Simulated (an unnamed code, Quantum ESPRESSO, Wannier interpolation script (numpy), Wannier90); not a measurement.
# GaIr: spin Hall conductivity from Wannier functions, part 3 of 3

Wanted: a Wannier model of GaIr with spin–orbit coupling and its spin Hall conductivity.

Quantum ESPRESSO and Wannier90; PBE, plane waves, spinors with spin–orbit coupling; Wannier interpolation.

So far. Step 2 (SCF on spinors): The run, held to time reversal, converged; its Fermi energy lies at 21.98 eV on this program's zero. Step 6 (Another try): The subspace is picked from the outer window, which must hold at least as many states as functions at every k-point. Its top has to go up.

**9. Sums over the zone**

Level of this step: Wannier interpolation of PBE plane-wave DFT on spinors with spin-orbit coupling, PseudoDojo norm-conserving fully relativistic potentials; rigid bands, intrinsic parts (Wannier interpolation script (numpy)).

The spin Berry curvature peaks sharply where spin–orbit coupling splits states near the Fermi energy, so the sum is repeated on finer meshes, and a temperature smooths the occupation step.

A script takes Wannier90's subspace and gauge as they are, with no iterations of its own, and reads the exact spin matrices. Pairs of states closer than 0.02 eV are damped in the spin and orbital sums (the key broadening serves the optics alone). Meshes are rounded to multiples of the Wannier mesh, and the results are averaged over the point group, which imposes its zeros and equalities. The key l_leaves_out drops the listed p shells from the orbital operator. 

berry.in

```
seed = w
model = wannier90
reduce_mesh = true
fermi_energy = 21.95928
temperature = 100
threads = 2
meshes = 35 35 35  70 70 70  105 105 105
outer_window = 8.77 58.57
frozen_window = 8.77 25.04
l_leaves_out = 4  # p shells of the metals
broadening = 0.2
```

The run is started by

```
python berry.py berry.in
```

What it wrote:

```text
Wannier interpolation of Berry-phase quantities

 bands 54, functions 26, k-points 125 (5 5 5), neighbours 6
 states in the outer window: 50 to 52; frozen: 12 to 16
 subspace: Omega_I = 22.7786 A^2 [...]; least singular value of the projections 1.78e-01; [...]; share on the trial orbitals 0.9794
 total spread 38.4479 A^2
   n      centre (A)                     spread (A^2)
   1    0.0000    0.0000    0.0000     1.4346
   2    0.0000    0.0000    0.0000     1.4346
   3    0.0000    0.0000    0.0000     1.4859
   4    0.0000    0.0000    0.0000     1.4859
   5    0.0000    0.0000    0.0000     1.4859
   6    0.0000    0.0000    0.0000     1.4859
[...]
sums are averaged over 96 operations of the point group (48 with time reversal)
 model ready after 1 s

 anomalous Hall conductivity at the Fermi level (S/cm)
   mesh            T = 0: yz          zx          xy    |  T: yz          zx          xy       seconds   points summed
   35   35   35          0.0         0.0         0.0  |         0.0         0.0         0.0      25.1     42875
   70   70   70          0.0         0.0         0.0  |         0.0         0.0         0.0       8.6     15000
  105  105  105          0.0         0.0         0.0  |         0.0         0.0         0.0      20.4     35750
 mesh 35 35 35: spin Hall z:xy x:yz y:zx     560.8     560.8     560.8; orbital    1434.9    1434.9    1434.9; Nernst   0.000   0.000   0.000
 mesh 70 70 70: spin Hall z:xy x:yz y:zx     560.9     560.9     560.9; orbital    1437.6    1437.6    1437.6; Nernst   0.000   0.000   0.000
 mesh 105 105 105: spin Hall z:xy x:yz y:zx     554.5     554.5     554.5; orbital    1432.2    1432.2    1432.2; Nernst   0.000   0.000   0.000
 largest part removed by the averaging on the shifted mesh 35 35 35 (noise of model and mesh): ahc 0, shc 6, ohc 8

 at the Fermi level, T = 100 K: states below 11.937, density of states 0.415 /eV a cell
[...]
plasma energies xx yy zz (eV):    4.699    4.699    4.699
[...]
spin Hall conductivity ((hbar/e) S/cm); rows current, columns field
   x         0.0        0.0        0.0
             0.0        0.0      554.5
             0.0     -554.5        0.0
   y         0.0        0.0     -554.5
             0.0        0.0        0.0
           554.5        0.0        0.0
   z         0.0      554.5        0.0
          -554.5        0.0        0.0
             0.0        0.0        0.0
 orbital (atom-centred) Hall conductivity ((hbar/e) S/cm); rows current, columns field
   x         0.0        0.0        0.0
             0.0        0.0     1432.2
             0.0    -1432.2        0.0
   y         0.0        0.0    -1432.2
             0.0        0.0        0.0
          1432.2        0.0        0.0
   z         0.0     1432.2        0.0
         -1432.2        0.0        0.0
             0.0        0.0        0.0
[...]
done after 55 s
```

Wall time 56 s (2 threads of Arm Neoverse V2, shared host); peak memory 0.39 GiB; 1.8 min of CPU time.

The coarse mesh showed a gap, so the Fermi energy was left as typed; on the dense mesh the bands cross it and the electron count is off, so these sums are not taken as properties.

Numbers from this step:

```
least singular value of the projections            : 0.1779
miss along the path near the Fermi energy, r.m.s.  : 0.0247 eV
miss along the path near the Fermi energy, largest : 0.0825 eV
```

**10. Spin Hall conductivity by postw90**

postw90 gives one component by its own formula, as a check of size and sign.

w.win

```
(the same file with)
berry = true
berry_task = shc
shc_method = qiao
berry_kmesh = 20 20 20
shc_alpha = 1
shc_beta = 2
shc_gamma = 3
kubo_adpt_smr = false
kubo_smr_fixed_en_width = 0.02
fermi_energy_min = 20.9593
fermi_energy_max = 22.9593
fermi_energy_step = 0.1
```

The run is started by

```
OMP_NUM_THREADS=1 mpirun -n 2 postw90.x w > shc.out
```

What it wrote:

```text
[excerpt: banners, tables of k-points and intermediate centres left out]
                                    SYSTEM
                                    ------
                              Lattice Vectors (Ang)
                    a_1     3.004000   0.000000   0.000000
                    a_2     0.000000   3.004000   0.000000
                    a_3     0.000000   0.000000   3.004000
                   Unit Cell Volume:      27.10814  (Ang^3)
                        Reciprocal-Space Vectors (Ang^-1)
                    b_1     2.091606   0.000000   0.000000
                    b_2     0.000000   2.091606   0.000000
                    b_3     0.000000   0.000000   2.091606
 *----------------------------------------------------------------------------*
 |   Site       Fractional Coordinate          Cartesian Coordinate (Ang)     |
 +----------------------------------------------------------------------------+
 | ga   1   0.00000   0.00000   0.00000   |    0.00000   0.00000   0.00000    |
 | ir   1   0.50000   0.50000   0.50000   |    1.50200   1.50200   1.50200    |
 *----------------------------------------------------------------------------*
 *-------------------------------- POSTW90 -----------------------------------*
 |  Number of Wannier Functions               :                26             |
 |  Number of electrons per state             :                 1             |
 |  Scissor shift applied to conduction bands :             0.000             |
 |  Number of valence bands                   :       not defined             |
 |  Fermi energy     :      21 steps from   20.959 to   22.959 eV             |
 |  Output verbosity (1=low, 5=high)          :                 1             |
 |  Timing Level (1=low, 5=high)              :                 1             |
[... cut ...]
 +----------------------------------------------------------------------------+
 | Completeness relation is fully satisfied [Eq. (B1), PRB 56, 12847 (1997)]  |
 +----------------------------------------------------------------------------+
 |                  b_k Vectors (Ang^-1) and Weights (Ang^2)                  |
 |                  ----------------------------------------                  |
 |            No.         b_k(x)      b_k(y)      b_k(z)        w_b           |
 |            ---        --------------------------------     --------        |
 +----------------------------------------------------------------------------+
 |                           b_k Directions (Ang^-1)                          |
 |                           -----------------------                          |
 |            No.           x           y           z                         |
 |            ---        --------------------------------                     |
 +----------------------------------------------------------------------------+
 Reading restart information from file w.chk :
 written on   at 19:45:57 ... done
 Reading overlaps from w.mmn in get_AA_R
 Reading spin matrices from w.spn in get_SS_R : Created
 Reading spin matrices from w.spn in get_SHC_R : Created
 Reading overlaps from w.mmn in get_SHC_R
 Properties calculated in module  b e r r y
   * Spin Hall Conductivity
     Qiao's SHC (Phys.Rev.B 98.214402)
     Fermi energy scan
 Calculation started
 Interpolation grid: 20 20 20
 Using fixed smearing
       fixed smearing width    0.020 eV
 Output data files related to Spin Hall conductivity:
   * w-shc-fermiscan.dat
 All done: postw90 exiting
```

T = 0 K, mesh [20, 20, 20]. Spin Hall conductivity, z:xy against shift of the Fermi energy, zero at the Fermi energy typed for the model:

| shift of the Fermi energy (eV) | spin Hall conductivity, z:xy ((hbar/e) S/cm) |
| --- | --- |
| -1.000 | 133 |
| -0.900 | 157 |
| -0.800 | 174 |
| -0.700 | 259 |
| -0.600 | 245 |
| -0.500 | 128 |
| -0.400 | 0.3 |
| -0.300 | 379 |
| -0.200 | 490 |
| -0.100 | 496 |
| 0.000 | 500 |
| 0.100 | 506 |
| 0.200 | 518 |
| 0.300 | 453 |
| 0.400 | 436 |
| 0.500 | -1979 |
| 0.600 | 479 |
| 0.700 | 438 |
| 0.800 | 420 |
| 0.900 | 387 |
| 1.000 | 298 |

The scan is centred on the Fermi energy typed for the model. At zero temperature and on this coarse mesh it is a rough check.

**11. Outcome**

| Quantity | Value |
| --- | --- |
| Hall conductivities | none obtained |

**Reading.** No Hall value is taken from this chain: the electron count at the typed Fermi energy is off, as told above.

[Logs and program files are shortened in this print: banners, set-up blocks, solver, clock and traceback lines can be left out without a mark of their own.]

[Logs are printed without paths, hosts, clocks, repeated set-up lines and the standing remarks that a program may print on its own settings, such as how far it seeks lower states.]

[Hosts, paths, dates, database ids (printed as entryN), source tags and the programs' standing remarks are cut or masked in the printed files.]

[Where a cell is said to come from a database of computed structures, the database is the Materials Project.]

[Lattice constants of own cells that a recipe calls measured were typed without a cited source.]

[This study's Quantum ESPRESSO runs used version 7.5.]
